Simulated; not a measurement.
# S_N (0) in a 126-atom cell of Si3N4 (P6_3/m), part 2 of 2

How does the lattice of Si3N4 (P6_3/m) respond to S_N at charge 0, and which states lie at the filling edge? The model is a cell of 126 host atoms with 1 N taken out and 1 S put in.

Plane-wave PAW DFT, PBEsol; relaxation and single points of a defect supercell.

So far: The starting structure; Geometry, PBEsol.

### 3. Levels and charges at this geometry

Level of this step: plane-wave PAW DFT, PBEsol; single point of a neutral defect supercell on the structure relaxed with PBEsol; PAW set soft_1.

The relaxed structure is kept and the sampling changed to a 2×2×2 shifted mesh. This run also reports how far each state near the gap is spread, and the spin density at the nuclei.

The sampling is now a 2×2×2 shifted mesh.

The input, q0_M1.point/input.yaml:

```yaml
crystal:
  checkpoint: "../q0_M1.relax.run"
  host: checkpoint
basis:
  ecutwfc: 420
  xc_grid: 2
hamiltonian:
  xc: pbesol
  pseudopotentials: { kind: paw, paw: { folder: soft_1 }, xc_functional: pbe }
kpoints:
  mp_grid: { grid: [2, 2, 2], shift: [0.5, 0.5, 0.5] }
magnetization:
  spin_polarized: true
  initial_magnetization: 1
  spin_locking: { lock_magnetization: hard }
scf:
  occupations: { method: fermi_dirac, width: 0.01 }
  max_iter: 100
output:
  forces: true
  eigenvalues: true
  charged_corrections:
    epsilon: [4.29, 4.29, 4.37]
    static_epsilon: [8.29, 8.29, 8.25]
    defect_position: [0.576408, 0.453208, 0.583333]
  eigenstates: { localisation: true }
  populations: true
  efg: {}
  band_densities: [{ bands: [v1, v1] }, { bands: [c1, c1] }]
  write_density: true
  write_potential: true
  volumetric_format: npy
  elf: true
checkpoint:
  read: "../q0_M1.relax.run"
  write: "../q0_M1.point.run"
  compress: false
  write_wavefunctions: false
  write_every: 100000
```

On the command line:

```sh
$ dft run input.yaml --threads 8 --pin off --max-ram 22609MiB --backend cpu --events-out ev --progress --plain --runs-dir out
```

Numbers of over 12 decimals in the logs are rounded to 6 here.

The program printed:

```text
[...]
crystal.checkpoint: the structure is that of <dir>, a `relax` run, at its step 11: its result, under pbesol at a charge of 0 e; 126 atoms read, 0 with a starting moment; crystal.structure_sha256 for this input is
[...]
Crystal: 126 atoms, lattice volume = 1318.628 Å³
Basis set: ecut = 420 eV, 25805 PW (Γ), exchange–correlation on 180×180×120 points (8 copies of the dense FFT grid, shifted against one another)
Bands: 415, of which v1, the nominal top of the filled ones, is band 289 counted from 1 (288 counted from 0)
Symmetry: 1 space group operations
[...]
k-points: 4 of 8 (time reversal used)
[...]
Starting moments: Σ|m| = 1 μB on 126 of 126 sites; this step starts from the density that it was given
[...]
SCF iter   5: F=-61465.080941 eV  HF=-61465.080941 eV  |F-HF|=1.08e-8  |Δ(HF+E_count)|=   7.51e-8  Δρ=5.17e-7 (↑5.17e-7 ↓4.80e-7)  dr2=1.68e-8  dr2_m=3.12e-10  M=1.000 μB ∫|m|=1.049 μB  ethr=1.73e-11  ⟨swp⟩=13.8  Hψ=22150  notcnv=0
SCF 1 converged in 5 iterations: F = -61465.080941 eV  dr2 = 1.68e-8
[...]
SCF converged after 5 iterations
Magnetization: 1.0000 μB (289.0000 up, 288.0000 down)
Absolute magnetization: 1.0507 μB (∫|ρ↑−ρ↓|, with the PAW one-centre terms)
[...]
Per-site moments (μB) at R_I (Å): [(0.000259453, 0.714431), (0.000245825, 0.713959), (0.000383606, 0.714573), [... 123 left out ...]
Free energy (F): -61465.080941 eV
[...]
Internal energy: -61465.080941 eV  (E = F + TS)
E sigma→0 (E₀):  -61465.080941 eV
Fermi energy:    12.104002 (↑ 12.203384, ↓ 10.232455) eV
[...]
--- Forces (eV/Å), atoms counted from 1 ---
  atom   1  Si     0.00085510     0.00530345     0.00578827
  atom   2  Si     0.00412298    -0.00664070     0.00115490
  [... 38 atoms left out ...]
  atom  41  N      0.00110830    -0.00043687     0.00763270
  [... 14 atoms left out ...]
  atom  56  Si    -0.00130517     0.00388620     0.00368485
  [... 2 atoms left out ...]
  atom  59  Si    -0.00552347    -0.00186686     0.01528154
  [... 6 atoms left out ...]
  atom  66  N     -0.00048956    -0.00197258     0.00078463
  [... 14 atoms left out ...]
  atom  81  N      0.00802924     0.00033891    -0.00261039
  [... 1 atom left out ...]
  atom  83  S     -0.00314612    -0.00581006    -0.01611146
  [... 17 atoms left out ...]
  atom 101  Si    -0.00299170     0.00156701    -0.00189166
  [... 6 atoms left out ...]
  atom 108  N     -0.00189768     0.00361625     0.00390482
  [... 14 atoms left out ...]
  atom 123  N      0.00315376    -0.00428014     0.00080313
  [... 1 atom left out ...]
  atom 125  N     -0.00156169    -0.00375361     0.00420052
  [... 1 atom left out ...]
  max |Σ_I F_I| component: 1.69e-5 eV/Å
--- PAW observables at the nuclei: V_zz in 10²¹ V/m², potentials from the cell's mean, atoms counted from 1 ---
  [... 80 lines on atoms farther from the defect left out ...]
  atom  41  N  V_zz =    -4.576972   η = 0.2932   by run symmetry: allowed
            electrostatic potential = -515.844372 V   contact ρ = 1404.063195 e/Å³   contact ρ_s (e/Å³): all electrons +0.391574, valence +0.394469
  [... 28 lines on atoms farther from the defect left out ...]
  atom  56  Si V_zz =    +4.295520   η = 0.0274   by run symmetry: allowed
[...]
atom  59  Si V_zz =    +1.889311   η = 0.4845   by run symmetry: allowed
[...]
atom  66  N  V_zz =    -4.646177   η = 0.0464   by run symmetry: allowed
[...]
atom  81  N  V_zz =    -4.745044   η = 0.1575   by run symmetry: allowed
[...]
atom  83  S  V_zz =   -10.034158   η = 0.0926   by run symmetry: allowed
[...]
atom 101  Si V_zz =    +1.883041   η = 0.4804   by run symmetry: allowed
[...]
atom 108  N  V_zz =    -4.645146   η = 0.0485   by run symmetry: allowed
[...]
atom 123  N  V_zz =    -4.741550   η = 0.1552   by run symmetry: allowed
[...]
atom 125  N  V_zz =    -4.576163   η = 0.2938   by run symmetry: allowed
[...]
--- Band table (eV; the first three rows and the last of 8) ---
[...]
[... further k-points left out ...]
--- Löwdin populations: 126 sites ---
  site symbol       q [e]    m [muB]
     0     Si      2.6413     0.0011
     1     Si      2.6459     0.0011
  [... 38 atoms left out ...]
    40      N      5.9102     0.0264
  [... 14 atoms left out ...]
    55     Si      2.8386     0.1109
  [... 2 atoms left out ...]
    58     Si      2.9060     0.1583
  [... 6 atoms left out ...]
    65      N      5.9006     0.0129
  [... 14 atoms left out ...]
    80      N      5.8975     0.0171
  [... 1 atom left out ...]
    82      S      6.0211     0.0262
  [... 17 atoms left out ...]
   100     Si      2.9067     0.1596
  [... 6 atoms left out ...]
   107      N      5.9007     0.0131
  [... 14 atoms left out ...]
   122      N      5.8976     0.0173
  [... 1 atom left out ...]
   124      N      5.9103     0.0264
  [... 1 atom left out ...]
  spilling = 0.014455 (of n_electrons = 577.000000)
--- Band densities, each state counted as filled ---
  window                                       electrons  max residual (eV)  cut levels
  bands: [v1, v1]                    1.000000 + 1.000000             4.9e-4           0
  bands: [c1, c1]                    1.000000 + 1.000000             2.4e-4           0
```

Elapsed: 4.7 min, on 8 threads of Arm Neoverse V2, shared host; peak memory 16 GiB.

Under PBEsol at a 2×2×2 shifted mesh the largest force component on this structure is 0.02 eV/Å.

States next to the filling edge at the first k-point, on the run's own zero (eigenstates.tsv). The participation number counts the atoms that a state is spread over, of 126; bands count from 0.

| spin | band | energy (eV) | occupation | participation | largest share on | share |
| --- | --- | --- | --- | --- | --- | --- |
| down | 282 | 7.690 | 1.00 | 65.9 | N72 | 0.03 |
| down | 283 | 7.712 | 1.00 | 54.2 | N32 | 0.05 |
| down | 284 | 7.833 | 1.00 | 38.4 | N64 | 0.05 |
| down | 285 | 7.864 | 1.00 | 38.6 | N19 | 0.08 |
| down | 286 | 7.919 | 1.00 | 62.3 | N66 | 0.04 |
| down | 287 | 7.974 | 1.00 | 46.3 | N24 | 0.06 |
| down | 288 | 12.398 | 0.00 | 19.3 | S83 | 0.13 |
| down | 289 | 12.626 | 0.00 | 42.3 | Si56 | 0.07 |
| down | 290 | 12.683 | 0.00 | 92.2 | Si46 | 0.03 |
| down | 291 | 12.758 | 0.00 | 83.1 | Si56 | 0.03 |
| down | 292 | 12.892 | 0.00 | 104.3 | Si56 | 0.02 |
| up | 283 | 7.704 | 1.00 | 59.1 | N32 | 0.05 |
| up | 284 | 7.828 | 1.00 | 39.1 | N64 | 0.05 |
| up | 285 | 7.856 | 1.00 | 38.9 | N19 | 0.08 |
| up | 286 | 7.912 | 1.00 | 64.7 | N66 | 0.03 |
| up | 287 | 7.966 | 1.00 | 48.9 | N24 | 0.05 |
| up | 288 | 11.808 | 1.00 | 12.7 | S83 | 0.16 |
| up | 289 | 12.607 | 0.00 | 44.0 | Si56 | 0.07 |
| up | 290 | 12.673 | 0.00 | 94.6 | Si46 | 0.02 |
| up | 291 | 12.730 | 0.00 | 79.9 | Si56 | 0.03 |
| up | 292 | 12.862 | 0.00 | 109.1 | Si44 | 0.02 |
| up | 293 | 12.988 | 0.00 | 93.3 | Si88 | 0.03 |

Under PBEsol at the first k-point of a 2×2×2 shifted mesh, the highest filled state is spin up, spread over 13 of 126 atoms, and the lowest empty one, 0.59 eV above it, is spin down, spread over 19 of 126 atoms.

Löwdin populations of the atoms near the centre, and their excess over far atoms of the same element, which can also hold differences between inequivalent host sites (the log counts sites from 0):

| atom | distance from the centre (Å) | electrons | excess |
| --- | --- | --- | --- |
| S83 | 0.47 | 6.021 | - |
| Si59 | 1.84 | 2.906 | 0.263 |
| Si101 | 1.84 | 2.907 | 0.264 |
| Si56 | 2.46 | 2.839 | 0.195 |
| N41 | 2.91 | 5.910 | 0.005 |
| N66 | 2.91 | 5.901 | -0.004 |
| N125 | 2.91 | 5.910 | 0.005 |
| N108 | 2.91 | 5.901 | -0.004 |

The largest moments in the atoms' spheres: S83 0.05, Si56 0.03, Si101 0.02, Si59 0.02, N123 0.01, N81 0.01 μB.

Contact couplings A = (2/3) μ0 ge μB gN μN ρs / (2S h), for each element's most abundant magnetic isotope:

```csv
atom,isotope,distance from the centre (Å),contact spin density (e/Å³),A (MHz)
Si56,29Si,2.46,2.25,-296.5
S83,33S,0.47,1.34,68.4
Si96,29Si,4.47,0.502,-66.1
Si12,29Si,4.47,0.500,-65.8
Si101,29Si,1.84,0.310,-40.8
Si59,29Si,1.84,0.294,-38.8
Si17,29Si,4.47,0.249,-32.8
N125,14N,2.91,0.392,18.8
N41,14N,2.91,0.392,18.7
N123,14N,2.93,0.376,18.0
```

Spin density in the ab plane at fractional z = 0.583, through the centre, with atoms of Si and N and S within 0.45 Å of it.

Ten even steps from '0' (-0.01 e/Å³) to '9' (0.13 e/Å³), each cell a mean:
```
0000000000000000000000000000000000000
0000000000000000000000000000000000000
0000000000000000000000000000000000000
0000000000000000000000000000000000000
0000000000000000000000000000000000000
0000000000000000000000000000000000000
0000000000000000000000000000000000000
0000000000000000000000000000110000000
0000000000000000000000000122210000000
0000000000000000000000013565310000000
0000000000000000000000137985210000000
0000000000000000000000136642100000000
0000000000000000001121001110000000000
0000000000000000000121000000000000000
0000000000000000011110110000000000000
0000000000000001467520000000000000000
0000000000001012797310000000000000000
0000000000000001342100000000000000000
0000000000000000110000000000000000000
0000000000000000000000000000000000000
0000000000000000000000000000000000000
0000000000000000000000000000000000000
0000000000000000000000000000000000000
0000000000000000000000000000000000000
```
Columns run along a (13.2 Å), rows up along b (13.2 Å). Atoms in or near the plane, at fractional coordinates: Si at (0.02, 0.81), Si at (0.35, 0.47), Si at (0.69, 0.14), Si at (0.18, 0.21), Si at (0.53, 0.88), Si at (0.86, 0.55), Si at (0.12, 0.65), Si at (0.40, 0.26), Si at (0.79, 0.98), N at (0.00, 0.67), N at (0.32, 0.33), N at (0.67, 0.00), N at (0.21, 0.46), N at (0.55, 0.12) and more.

Electrostatic potential energy in the ab plane at fractional z = 0.583, through the centre, with atoms of Si and N and S within 0.45 Å of it. With pseudopotentials it is smooth inside the atoms' cores, unlike the true potential.

Ten even steps from '0' (-37 eV) to '9' (14 eV), each cell a mean:
```
9999999999999999999877621362452589999
9999999999999999986322577863236899999
8667899999998999852542689987789999999
3224799997678999732336899999999975686
5526899830169999865533799999988400252
2368998401599999996101799999987213652
4468755568999999995226999999999889876
0154332589999999998889999999999999861
2542633799999999999999999999999877741
8742358999999999999999999999997422477
9877889999998767899999999999972462589
9999999866874223799999888999852235899
9999986101524624899974247999876543599
9999883026622358998512038999998200599
9999998888864589986101379999997225899
9999999999610277777557899999999888999
9999998877201443247899999999999999999
9999874335665245258999999999999999999
8998624525874122589999999766789999999
9997413247887667899875775222689998668
9998655521489899987200442633799951038
9999886101699999985114632347899710379
9999997447999999998789875458865567999
9999999889999999999999840026332279999
```
Columns run along a (13.2 Å; values clipped at the 3rd and 97th percentile), rows up along b (13.2 Å). Atoms in or near the plane, at fractional coordinates: Si at (0.02, 0.81), Si at (0.35, 0.47), Si at (0.69, 0.14), Si at (0.18, 0.21), Si at (0.53, 0.88), Si at (0.86, 0.55), Si at (0.12, 0.65), Si at (0.40, 0.26), Si at (0.79, 0.98), N at (0.00, 0.67), N at (0.32, 0.33), N at (0.67, 0.00), N at (0.21, 0.46), N at (0.55, 0.12) and more.

ELF in the ab plane at fractional z = 0.583, through the centre, with atoms of Si and N and S within 0.45 Å of it. It is the smooth field of the valence electrons, not physical close to the nuclei.

Ten even steps from '0' (0.00) to '9' (0.91), each cell a mean:
```
0000000000000000000126985796231210000
0011000000000000012127976542222100121
2122210002232100122223321112210025664
2122200367775201221367641000001578897
2222104874685100136988873000026743895
5763127855873000378626851000147757863
9886348998740001588667410000147875348
2697235653100001467652000000012211476
6873321110000000011110000011000114896
5421221000110000000000001353112115886
1122210146652122210000135752122232321
0000014788973122210134566521121367752
0000157537973312103687676300125888884
0000377568734653027850388400258724862
0000378863379973159834998200478767520
0000133214754784489989973001356653100
0000001158846973476543200000011110000
0000121269877533232000110000000000000
2001222223333222210135653222210001233
4102212577776321102688985112210157887
3002237976984100137636983322102784477
1001268625841000268658843675215975785
0001368777300000268874358987437998751
0000135542000000023211574389523553100
```
Columns run along a (13.2 Å), rows up along b (13.2 Å). Atoms in or near the plane, at fractional coordinates: Si at (0.02, 0.81), Si at (0.35, 0.47), Si at (0.69, 0.14), Si at (0.18, 0.21), Si at (0.53, 0.88), Si at (0.86, 0.55), Si at (0.12, 0.65), Si at (0.40, 0.26), Si at (0.79, 0.98), N at (0.00, 0.67), N at (0.32, 0.33), N at (0.67, 0.00), N at (0.21, 0.46), N at (0.55, 0.12) and more.

From the caveats of place-levels on the PBEsol run of this state at a 2×2×2 shifted mesh, each cut to its opening words:

- charge 0 (1 μB): flagged: stability check not made

### 4. Outcome

| Property | Result |
| --- | --- |
| charge | 0 |
| total moment | 1.00 μB, locked in the input |
| energy gained in the first finished relaxation of this state as set up | 10.19 eV, from the randomly displaced start |
| largest displacement from the ideal sites | 0.72 Å |
| neighbours of S83 | Si 2.06, Si 2.06, Si 2.17, N 2.71, N 2.71, N 2.92, N 2.95, N 2.95 Å |
| move of S83 off its site | 0.47 Å |
| highest filled state at the first k-point | spin up, spread over 13 of 126 atoms |
| lowest empty state at the first k-point | 0.59 eV above it, spin down, spread over 19 of 126 atoms |
| largest contact hyperfine coupling | -297 MHz (29Si, Si56) |

In words: At charge 0 the cell relaxes by 10.19 eV from its start (a figure that depends in part on that start) in its first finished relaxation; after the last one (PBEsol) atoms stand up to 0.72 Å from the ideal sites; at the first k-point the highest filled state is spread over 13 of 126 atoms and the lowest empty one lies 0.59 eV above it. place-levels (PBEsol) holds charge 0 at 1 μB, and puts (+1/0) at 3.68 eV above the valence top, with a gap of 4.19 eV. The energy fell by 10.193 eV from the randomly displaced start; against the sites as typed, Si56 ends farthest off, by 0.72 Å, once the mean shift is taken out. Keep in mind: the images are only 8.7 Å apart; PBEsol makes the gap too small and tends to spread out bound carriers.

[Logs are printed without paths, hosts, clocks, repeated set-up lines and the standing remarks that a program may print on its own settings, such as how far it seeks lower states.]

[Hosts, paths, dates, database ids (printed as entryN), source tags and the programs' standing remarks are cut or masked in the printed files.]

[A defect's name tells the site on which it was built; relaxed atoms can leave that site.]

[For some hosts the program warned that the k-mesh of the response run may be too coarse for force constants and the static dielectric constant; such warnings are not shown here.]
